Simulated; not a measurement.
# Computing U for V in VCl2O monolayer, part 2 of 2

Linear response gives U from how a shell's filling answers a small shift of its potential. The runs below do this for VCl2O monolayer.

functionals named at each step; plane waves, U on orthogonalised atomic orbitals unless named otherwise, collinear spin, no spin–orbit coupling.

So far, computed U (eV): step 3 (PBE, q-mesh 2×2×1, strain in the plane to area × 0.92, PBE+U(LR)) 5.31; step 9 (PBE, q-mesh 2×2×1, strain in the plane to area × 0.96, PBE+U(LR)) 5.31; step 10 (PBE, q-mesh 2×2×1, from U = 1.5 eV, PBE+U(LR)) 5.31; step 11 (PBEsol, q-mesh 2×2×1, PBEsol+U(LR)) 5.39; step 12 (PBE, q-mesh 2×2×1, strain in the plane to area × 1.04, PBE+U(LR)) 5.38.

In doubt: warnings of the run leave room for a lower electronic state (step 8), so energies may not be the lowest and differences between runs may mislead.

### 13. PBE, q-mesh 2×2×1, no spin

The response belongs to the state on which it is measured, so another spin state can give another U.

input.yaml reads:

```yaml
crystal:
  lattice:
    - [3.73957, 0.0, 0.0]
    - [0.0, 3.50306, 0.0]
    - [0.0, 0.0, 18.309677]
  atoms:
    - { symbol: V, position: [0.062003, 0.0, 0.5] }
    - { symbol: Cl, position: [0.004547, 0.5, 0.409619] }
    - { symbol: Cl, position: [0.004547, 0.5, 0.590381] }
    - { symbol: O, position: [0.513588, 0.0, 0.5] }
kpoints:
  mp_grid: { grid: [6, 6, 1] }
hamiltonian:
  xc: pbe
  hubbard:
    sites: [{ species: V, l: d, u_eff: linear-response }]
    projectors: ortho-atomic
    lr: { qmesh: [2, 2, 1] }
scf:
  occupations: { method: fermi_dirac, width: 0.05 }
output:
  eigenvalues: true
magnetization:
  spin_polarized: false
```

Command:

```sh
> dft run input.yaml --threads 4 --pin off --max-ram 8192MiB --backend cpu --events-out ev --progress --plain --runs-dir out
```

Wall time 27 s (4 threads of Arm Neoverse V1, shared host); peak memory 0.66 GiB.

Site by site:

| site | electrons | χ₀ (1/eV) | χ (1/eV) | U (eV) |
| --- | --- | --- | --- | --- |
| V1 | 3.446 | -2.840 | -0.1542 | 6.05 |

For V1 the on-site elements alone give 1/χ₀ − 1/χ = 6.13 eV, the inverses of the full matrices 5.84 eV, and the program reports 6.05 eV, after an interpolation towards a dense mesh that it makes on unshifted meshes and on single cells of several shells. The state, moments and gap printed next belong to the closing SCF at this U.

Numbers from this step:

| Quantity | Value |
| --- | --- |
| magnetization | 0 μB |
| final state | non-magnetic |

U on V is 6.05 eV here against 5.34 eV (+13 %) in the run that differs in the spin state alone (PBE, q-mesh 2×2×1), at 0.55 times its CPU time.

Spin is switched off in this run, so a non-magnetic state is imposed, not found.

### 14. r²SCAN, q-mesh 2×2×1

Edit input.yaml of step 13 so:

```diff
@@ -6,3 +6,3 @@
   atoms:
-    - { symbol: V, position: [0.062003, 0.0, 0.5] }
+    - { symbol: V, position: [0.062003, 0.0, 0.5], spin: 0.9 }
     - { symbol: Cl, position: [0.004547, 0.5, 0.409619] }
@@ -10,2 +10,4 @@
     - { symbol: O, position: [0.513588, 0.0, 0.5] }
+magnetization:
+  spin_polarized: true
 kpoints:
@@ -13,3 +15,3 @@
 hamiltonian:
-  xc: pbe
+  xc: r2scan
   hubbard:
@@ -22,3 +24 @@
   eigenvalues: true
-magnetization:
-  spin_polarized: false
```

Run time: 0.02 s. Hardware: 4 threads; peak memory 0.031 GiB.

The program refused the input before any cycle.

The program's message: “Error: hamiltonian.hubbard.lr.qmesh with hamiltonian.xc: <meta-GGA that reads τ> with magnetization.spin_polarized: true — the response kernel under a τ-dependent (meta-GGA) functional is the unpolari …”

### 15. LDA, q-mesh 2×2×1

Edit input.yaml of step 14 so:

```diff
@@ -15,3 +15,3 @@
 hamiltonian:
-  xc: r2scan
+  xc: lda
   hubbard:
```

Wall time 54 s (4 threads); peak memory 0.83 GiB.

Bare and screened response, and U:

| site | electrons | χ₀ (1/eV) | χ (1/eV) | U (eV) |
| --- | --- | --- | --- | --- |
| V1 | 3.454 | -0.8414 | -0.1480 | 5.55 |

For V1 the on-site elements alone give 1/χ₀ − 1/χ = 5.57 eV, the inverses of the full matrices 5.52 eV, and the program reports 5.55 eV, after an interpolation towards a dense mesh that it makes on unshifted meshes and on single cells of several shells. The state, moments and gap printed next belong to the closing SCF at this U.

This step gave:

```
magnetization  : 1 μB
final state    : ferromagnetic
largest moment : 0.896 μB
```

U on V is 5.55 eV here against 5.39 eV (+3 %) in the run that differs in the functional alone (PBEsol, q-mesh 2×2×1), at 1.1 times its CPU time.

### 16. PBE, q-mesh 2×2×1, from U = 3 eV

Edit input.yaml of step 15 so:

```diff
@@ -15,5 +15,5 @@
 hamiltonian:
-  xc: lda
+  xc: pbe
   hubbard:
-    sites: [{ species: V, l: d, u_eff: linear-response }]
+    sites: [{ species: V, l: d, u_eff: linear-response, starting_u: 3.0 }]
     projectors: ortho-atomic
```

Wall time 46 s (4 threads); peak memory 0.78 GiB.

Site by site:

| site | electrons | χ₀ (1/eV) | χ (1/eV) | U (eV) |
| --- | --- | --- | --- | --- |
| V1 | 3.309 | -0.5480 | -0.1400 | 5.32 |

For V1 the on-site elements alone give 1/χ₀ − 1/χ = 5.32 eV, the inverses of the full matrices 5.32 eV, and the program reports 5.32 eV. The state, moments and gap printed next belong to the closing SCF at this U.

Read from the output:

```yaml
magnetization: 1 μB
final_state: ferromagnetic
largest_moment: 0.899 μB
```

U on V is 5.32 eV here against 5.31 eV (+0.2 %) in the run that differs in the starting U alone (PBE, q-mesh 2×2×1, from U = 1.5 eV), at 1.0 times its CPU time.

### 17. PBE, q-mesh 2×2×1, from U = 6 eV

Edit input.yaml of step 16 so:

```diff
@@ -17,3 +17,3 @@
   hubbard:
-    sites: [{ species: V, l: d, u_eff: linear-response, starting_u: 3.0 }]
+    sites: [{ species: V, l: d, u_eff: linear-response, starting_u: 6.0 }]
     projectors: ortho-atomic
```

The job ended after 47 s (4 threads; peak memory 0.77 GiB).

Bare and screened response, and U:

| site | electrons | χ₀ (1/eV) | χ (1/eV) | U (eV) |
| --- | --- | --- | --- | --- |
| V1 | 3.209 | -0.5187 | -0.1374 | 5.35 |

For V1 the on-site elements alone give 1/χ₀ − 1/χ = 5.35 eV, the inverses of the full matrices 5.36 eV, and the program reports 5.35 eV. The state, moments and gap printed next belong to the closing SCF at this U.

Read from the output:

```yaml
magnetization: 1 μB
final_state: ferromagnetic
largest_moment: 0.901 μB
```

U on V is 5.35 eV here against 5.32 eV (+0.7 %) in the run that differs in the starting U alone (PBE, q-mesh 2×2×1, from U = 3 eV), at 1.0 times its CPU time.

### 18. All values together

| run | k-mesh | state of the response | U(V) (eV) | largest moment at that U (μB) | CPU time |
| --- | --- | --- | --- | --- | --- |
| PBE, q-mesh 2×2×1, strain in the plane to area × 0.92 | 6×6×1 | chosen order | 5.31 | 0.77 | 2.8 min |
| PBE, q-mesh 2×2×1, from U = 4.5 eV | 6×6×1 | chosen order | 5.33 | 0.90 | 3 min |
| PBE, q-mesh 2×2×1, 0.25 holes a magnetic atom | 6×6×1 | chosen order | 5.86 | 0.92 | 4.2 min |
| PBE, q-mesh 2×2×1 | 6×6×1 | chosen order | 5.34 | 0.90 | 3.1 min |
| PBE, q-mesh 2×2×1, strain in the plane to area × 1.08 | 6×6×1 | chosen order | 5.42 | 1.11 | 4.3 min |
| PBE, q-mesh 2×2×1, 0.25 electrons a magnetic atom | 6×6×1 | chosen order | 5.46 | 1.10 | 7 min |
| PBE, q-mesh 2×2×1, strain in the plane to area × 0.96 | 6×6×1 | chosen order | 5.31 | 0.83 | 3.1 min |
| PBE, q-mesh 2×2×1, from U = 1.5 eV | 6×6×1 | chosen order | 5.31 | 0.90 | 2.9 min |
| PBEsol, q-mesh 2×2×1 | 6×6×1 | chosen order | 5.39 | 0.91 | 3.2 min |
| PBE, q-mesh 2×2×1, strain in the plane to area × 1.04 | 6×6×1 | chosen order | 5.38 | 0.99 | 3.9 min |
| PBE, q-mesh 2×2×1, no spin | 6×6×1 | spin switched off | 6.05 | - | 1.7 min |
| LDA, q-mesh 2×2×1 | 6×6×1 | chosen order | 5.55 | 0.90 | 3.5 min |
| PBE, q-mesh 2×2×1, from U = 3 eV | 6×6×1 | chosen order | 5.32 | 0.90 | 2.9 min |
| PBE, q-mesh 2×2×1, from U = 6 eV | 6×6×1 | chosen order | 5.35 | 0.90 | 3.1 min |

### 19. Results

```
range of U(V) over these recipes : 5.31 to 6.05 eV
```

What this shows: Linear response puts U for V in VCl2O monolayer at 5.3 eV (PBE, q-mesh 2×2×1), and the recipes tried spread from 5.3 to 6.0 eV. U out against U in: 5.31 at 1.5, 5.32 at 3, 5.33 at 4.5 and 5.35 at 6 eV; the two meet near 5.3 eV. The magnetic states on which the responses were measured: chosen order and spin switched off; 3 starts finished among the 3 run to choose the order.

[Logs and program files are shortened in this print: banners, set-up blocks, solver, clock and traceback lines can be left out without a mark of their own.]

[Logs are printed without paths, hosts, clocks, repeated set-up lines and the standing remarks that a program may print on its own settings, such as how far it seeks lower states.]

[Hosts, paths, dates, database ids (printed as entryN), source tags and the programs' standing remarks are cut or masked in the printed files.]

[Where a cell is said to come from a database of computed structures, the database is the Materials Project.]
